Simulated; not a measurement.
# Charge state −1 of F_O in Al2O3 (R-3c), part 2 of 2

One charge state (−1) of a substitutional impurity in Al2O3 (R-3c), run in a cell of 80 host atoms with 1 O taken out and 1 F put in.

Plane-wave PAW DFT, PBEsol; relaxation and single points of a defect supercell at fixed charge in a uniform background.

So far: Starting point; Relaxation, PBEsol.

## 3. Single point on the relaxed structure

Level of this step: plane-wave PAW DFT, PBEsol; single point of a charged defect supercell on the structure relaxed with PBEsol; PAW set soft_1.

Defect states can disperse in a cell of this size, so the energy is taken again at a 2×2×2 shifted mesh, on the relaxed structure. This run also reports how far each state near the gap is spread.

The sampling is now a 2×2×2 shifted mesh.

Contents of qm1.point/input.yaml:

```yaml
crystal:
  checkpoint: "../qm1.relax.run"
  host: checkpoint
total_charge: -1
basis:
  ecutwfc: 420
  xc_grid: 2
hamiltonian:
  xc: pbesol
  pseudopotentials: { kind: paw, paw: { folder: soft_1 }, xc_functional: pbe }
kpoints:
  mp_grid: { grid: [2, 2, 2], shift: [0.5, 0.5, 0.5] }
scf:
  occupations: { method: fermi_dirac, width: 0.01 }
  max_iter: 100
output:
  forces: true
  eigenvalues: true
  charged_corrections:
    epsilon: [3.29, 3.29, 3.26]
    static_epsilon: [9.66, 9.66, 11.75]
    defect_position: [0.625, 0.277916, 0.472084]
  eigenstates: { localisation: true }
  populations: true
  band_densities: [{ bands: [v1, v1] }, { bands: [c1, c1] }]
  write_density: true
  write_potential: true
  volumetric_format: npy
checkpoint:
  read: "../qm1.relax.run"
  write: "../qm1.point.run"
  compress: false
  write_wavefunctions: false
  write_every: 100000
```

Started as:

```
$ dft run input.yaml --threads 4 --pin off --max-ram 7536MiB --backend cpu --events-out ev --progress --plain --runs-dir out
```

Numbers of over 12 decimals in the logs are rounded to 6 here.

Log:

```text
[...]
Warning: the atoms were moved onto the symmetric positions of the space group found under crystal.symmetry.tolerance 1.0e-5 (fractional; [...]
Warning: checkpoint.read: the run can stay near the saved state's solution: 66 site(s) moved relative to the saved geometry (max |Δs| = 5.345e-6 fractional); [...]
crystal.checkpoint: the structure is that of <dir>, a `relax` run, at its step 5: its result, under pbesol at a charge of -1 e; 80 atoms read, 0 with a starting moment; crystal.structure_sha256 for this input is
[...]
Crystal: 80 atoms, lattice volume = 684.717 Å³
Basis set: ecut = 420 eV, 13355 PW (Γ), exchange–correlation on 144×144×144 points (8 copies of the dense FFT grid, shifted against one another)
Bands: 273, of which v1, the nominal top of the filled ones, is band 193 counted from 1 (192 counted from 0)
Symmetry: 2 space group operations
[...]
k-points: 3 of 8 (time reversal used)
[...]
iter 1 solved again at ethr=1.94e-5 eV; its pass at ethr=3.10e-3 eV (dr2=7.50e-2 eV) is discarded
[...]
SCF iter   7: F=-44051.820412 eV  HF=-44051.820412 eV  |F-HF|=3.02e-9  |Δ(HF+E_count)|=   3.22e-9  Δρ=2.33e-6  dr2=3.46e-8  ethr=2.59e-11  ⟨swp⟩=17.7  Hψ=5750  notcnv=0
SCF 1 converged in 7 iterations: F = -44051.820412 eV  dr2 = 3.46e-8
[...]
SCF converged after 7 iterations
Free energy (F): -44051.820412 eV
[...]
Internal energy: -44051.820412 eV  (E = F + TS)
E sigma→0 (E₀):  -44051.820412 eV
Fermi energy:    14.798424 eV
[...]
--- Forces (eV/Å), atoms counted from 1 ---
  atom   1  Al     0.05318778    -0.05146238     0.06808436
  atom   2  Al     0.18677183    -0.06275501     0.06602073
  [... 13 atoms left out ...]
  atom  16  O     -0.01793291    -0.28573465    -0.00775276
  [... 1 atom left out ...]
  atom  18  O     -0.12668696    -0.06922238    -0.17486190
  [... 22 atoms left out ...]
  atom  41  Al    -0.03903848    -0.19312665    -0.06602073
  [... 7 atoms left out ...]
  atom  49  F     -0.07337625     0.12709139     0.00000000
  [... 3 atoms left out ...]
  atom  53  Al    -0.09086303     0.11960171     0.11587190
  atom  54  Al    -0.05814661     0.13849055    -0.11587190
  [... 2 atoms left out ...]
  atom  57  O     -0.13477757    -0.09320592     0.13844595
  atom  58  O      0.12329182     0.07510293     0.17486190
  [... 21 atoms left out ...]
  atom  80  O      0.25641992    -0.12733697     0.00775276
  max |Σ_I F_I| component: 9.84e-6 eV/Å
[...]
F Makov-Payne    = n/a  (the rows are of the electrons' constant alone; dft place-levels tells what screens the charge)
[...]
--- Band table (eV) ---
[...]
[... further k-points left out ...]
--- Löwdin populations: 80 sites ---
  site symbol       q [e]
     0     Al      1.7732
     1     Al      1.7783
  [... 13 atoms left out ...]
    15      O      6.7814
  [... 1 atom left out ...]
    17      O      6.7811
  [... 22 atoms left out ...]
    40     Al      1.7783
  [... 7 atoms left out ...]
    48      F      7.3957
  [... 3 atoms left out ...]
    52     Al      1.7770
    53     Al      1.7770
  [... 2 atoms left out ...]
    56      O      6.7845
    57      O      6.7811
  [... 21 atoms left out ...]
    79      O      6.7814
  spilling = 0.007862 (of n_electrons = 386.000000)
--- Band densities, each state counted as filled ---
  window                                       electrons  max residual (eV)  cut levels
  bands: [v1, v1]                               2.000000             1.9e-9           0
  bands: [c1, c1]                               2.000000             2.6e-4           0
```

Run time: 56 s. Hardware: 4 threads of Intel Xeon Platinum 8175M at 2.50GHz (Skylake/Cascade Lake), shared host; peak memory 2.9 GiB.

The column dr2 measures how far the density is from self-consistency, as an energy; F and HF (Harris–Foulkes) agree once it is small.

Under PBEsol at a 2×2×2 shifted mesh the largest force component on this structure is 0.29 eV/Å, so it isn't at rest in these settings.

From eigenstates.tsv, first k-point; energies on the run's zero. The participation number counts the atoms that a state is spread over, of 80; bands count from 0.

```
spin  band  energy (eV)  occupation  participation  largest share on  share
both   187        7.236        2.00           37.8                O6   0.07
both   188        7.272        2.00           46.2               O19   0.04
both   189        7.280        2.00           37.1               O20   0.05
both   190        7.434        2.00           48.3                O9   0.03
both   191        7.440        2.00           49.2               O27   0.03
both   192       13.675        2.00           75.3               F49   0.03
both   193       15.140        0.00           68.7               F49   0.05
both   194       15.933        0.00           33.3               F49   0.12
both   195       16.352        0.00           67.6              Al53   0.03
both   196       16.442        0.00           70.1               O19   0.03
both   197       16.507        0.00           68.4              Al53   0.04
```

Under PBEsol at the first k-point of a 2×2×2 shifted mesh, the highest filled state is spread over 75 of 80 atoms, and the lowest empty one, 1.47 eV above it, is spread over 69 of 80 atoms.

Valence electrons by atom (Löwdin), nearest atoms first, with the excess over far atoms of the same element, which can also hold differences between inequivalent host sites (the log counts sites from 0):

```
atom  distance from the centre (Å)  electrons  excess
 F49                          0.14      7.396       -
Al41                          2.00      1.778   0.005
 Al2                          2.00      1.778   0.005
Al54                          2.08      1.777   0.003
Al53                          2.09      1.777   0.003
 O16                          2.49      6.781   0.000
 O80                          2.49      6.781   0.000
 O58                          2.61      6.781   0.000
```

Smooth density of the highest filled band in the ac plane at fractional y = 0.278, through the centre, with atoms of Al and O and F within 0.45 Å of it.

Ten steps, logarithmic in the rise over the least value, from '0' (0.00 Å⁻³) to '9' (0.12 Å⁻³), each cell a mean:
```
10466301103310112575111013201
11046411210000121255201110001
11101201222110122111001111100
00110012221221011111112211210
00001223322221000012223221121
00001222332222101012233322121
10001222222222211102333222211
11111222222233333222332222211
11122332112334444544321112221
10012332000244444555430001222
10211332034235531235541341232
22564123125524534773442364123
31477413313432543897344234213
32145412331001343477345521002
22101101222210234322145542111
01111012222221012332345542221
00001122321221000123445542221
00001222222222101012344443221
10000122222222210002333332221
11111222222222221112232222211
11212221111111122222221111111
10112221000111101122210000111
00210110022011101111210231011
11453011024301103551110143101
```
Columns run along a (10.3 Å), rows up along c (10.3 Å). Atoms in or near the plane, at fractional coordinates: Al at (0.32, 0.32), O at (0.38, 0.03), O at (0.12, 0.47), Al at (0.32, 0.82), O at (0.38, 0.53), O at (0.13, 0.97), Al at (0.84, 0.31), O at (0.87, 0.03), F at (0.62, 0.46), Al at (0.82, 0.83), O at (0.87, 0.53), O at (0.62, 0.97).

Smooth density of the lowest empty band in the ac plane at fractional y = 0.278, through the centre, with atoms of Al and O and F within 0.45 Å of it.

Values in units of 1e-2 Å⁻³, 13 rows by 16 columns, each cell a mean:
```
0.1 1.1 2.4 0.3 0.2 0.2 0.2 0.1 0.1 0.8 1.6 0.2 0.1 0.1 0.2 0.1
0.1 0.1 0.2 0.1 0.3 0.2 0.2 0.1 0.1 0.1 0.1 0.1 0.2 0.1 0.2 0.1
0.1 0.1 0.2 0.3 0.5 0.3 0.2 0.1 0.1 0.1 0.1 0.2 0.4 0.2 0.2 0.1
0.1 0.1 0.2 0.3 0.4 0.4 0.3 0.2 0.1 0.1 0.2 0.3 0.3 0.3 0.2 0.2
0.1 0.1 0.2 0.3 0.2 0.2 0.4 0.5 0.7 0.8 0.6 0.4 0.1 0.1 0.1 0.1
0.1 0.1 0.1 0.2 0.1 0.5 0.3 0.8 0.6 0.4 1.0 0.8 0.1 0.3 0.1 0.1
0.1 1.3 1.7 0.2 0.2 0.7 1.0 0.5 0.6 3.2 4.4 0.6 0.4 0.8 0.5 0.2
0.1 0.3 1.0 0.2 0.1 0.2 0.1 0.1 0.6 0.6 2.6 0.5 1.3 0.4 0.1 0.1
0.1 0.1 0.1 0.2 0.3 0.2 0.1 0.1 0.1 0.3 0.3 0.6 1.6 0.8 0.2 0.1
0.1 0.1 0.2 0.3 0.5 0.4 0.2 0.1 0.1 0.1 0.2 0.6 1.0 0.9 0.3 0.2
0.2 0.1 0.2 0.4 0.3 0.3 0.2 0.2 0.1 0.1 0.2 0.4 0.4 0.4 0.3 0.2
0.1 0.2 0.3 0.3 0.1 0.1 0.2 0.2 0.1 0.1 0.2 0.3 0.1 0.1 0.2 0.2
0.1 0.8 0.6 0.2 0.1 0.7 0.3 0.1 0.1 0.6 0.5 0.1 0.1 0.5 0.3 0.2
```
Columns run along a (10.3 Å), rows up along c (10.3 Å). Atoms in or near the plane, at fractional coordinates: Al at (0.32, 0.32), O at (0.38, 0.03), O at (0.12, 0.47), Al at (0.32, 0.82), O at (0.38, 0.53), O at (0.13, 0.97), Al at (0.84, 0.31), O at (0.87, 0.03), F at (0.62, 0.46), Al at (0.82, 0.83), O at (0.87, 0.53), O at (0.62, 0.97).

Valence density in the ac plane at fractional y = 0.278, through the centre, with atoms of Al and O and F within 0.45 Å of it. It is the smooth field of the valence electrons, not physical close to the nuclei.

Ten steps, logarithmic in the rise over the least value, from '0' (0 e/Å³) to '9' (11 e/Å³), each cell a mean:
```
24788642246653235898532356642
12468753223443113577642234432
11134543111222111245432112221
22111222100112221111221000112
33310001111112333210001111122
34431000011222344421000011222
23442100001121234432000011111
12332100000111112332100000111
11121111110000011121111110000
12221112333110011111123332101
24553212466421124432123565311
35786422467642136775213577532
24788642246653225898522356642
12467753123443113688632234432
11134543111222111245532112221
22111222100112221112221100112
33310000111112333210000111112
34431000011222244420000011222
23443100001121234431000011222
12333110000111112332100000111
11122111110000111221111110000
12221112333110122221123332101
24553212455421235542123565311
35786422467642246875323577532
```
Columns run along a (10.3 Å), rows up along c (10.3 Å). Atoms in or near the plane, at fractional coordinates: Al at (0.32, 0.32), O at (0.38, 0.03), O at (0.12, 0.47), Al at (0.32, 0.82), O at (0.38, 0.53), O at (0.13, 0.97), Al at (0.84, 0.31), O at (0.87, 0.03), F at (0.62, 0.46), Al at (0.82, 0.83), O at (0.87, 0.53), O at (0.62, 0.97).

From the caveats of place-levels on the PBEsol run of this state at a 2×2×2 shifted mesh, each cut to its opening words:

- charge −1: how wide its charge is, is not read beside other atoms or cores, and a band state would take no correction
- charge −1: a band-filling correction moves a carrier to the host's band edge, which changes its energy by -1.429 eV
- charge −1: the host's ions (past the first shell or, of a walk that freed a part, those that it held) aren't shown at rest: they stand up to 0.049 Å off their sites, 0.23 [...]

## 4. Summary of results

```
charge                                                                 : −1
total moment                                                           : none, the run has no spin polarisation
energy gained in the first finished relaxation of this state as set up : 2.39 eV, from the randomly displaced start
largest displacement from the ideal sites                              : 0.14 Å
neighbours of F49                                                      : Al 1.93, Al 1.93, Al 2.19, Al 2.19, O 2.61, O 2.61, O 2.64, O 2.64, O 2.65, O 2.65 Å
move of F49 off its site                                               : 0.14 Å
highest filled state at the first k-point                              : spread over 75 of 80 atoms
lowest empty state at the first k-point                                : 1.47 eV above it, spread over 69 of 80 atoms
```

**Reading.** At charge −1 the cell relaxes by 2.39 eV from its start (a figure that depends in part on that start) in its first finished relaxation; after the last one (PBEsol) atoms stand up to 0.14 Å from the ideal sites; at the first k-point the highest filled state is spread over 75 of 80 atoms and the lowest empty one lies 1.47 eV above it. place-levels (PBEsol) holds charge −1 at 0 μB, and puts (0/−1) at 6.04 eV (with band filling) (no change of the lowest state) above the valence top, with a gap of 6.04 eV. The energy fell by 2.390 eV from the randomly displaced start; against the sites as typed, F49 ends farthest off, by 0.14 Å, once the mean shift is taken out. Against a neutral run at the same places, place-levels reads the difference in charge as wide (2.74 Å where it is widest against the cell, wide from 1.36 Å); the carrier so read can be that of either run. Under PBEsol at a 2×2×2 shifted mesh, the place-levels run that reads this state adds a band-filling term of -1.43 eV, which it does where it finds carriers beyond a band edge of the host. What this leaves open: PBEsol makes the gap too small and tends to spread out bound carriers; force components of up to 0.29 eV/Å remain in a run at the final settings.

[Logs are printed without paths, hosts, clocks, repeated set-up lines and the standing remarks that a program may print on its own settings, such as how far it seeks lower states.]

[Hosts, paths, dates, database ids (printed as entryN), source tags and the programs' standing remarks are cut or masked in the printed files.]

[A defect's name tells the site on which it was built; relaxed atoms can leave that site.]

[For some hosts the program warned that the k-mesh of the response run may be too coarse for force constants and the static dielectric constant; such warnings are not shown here.]
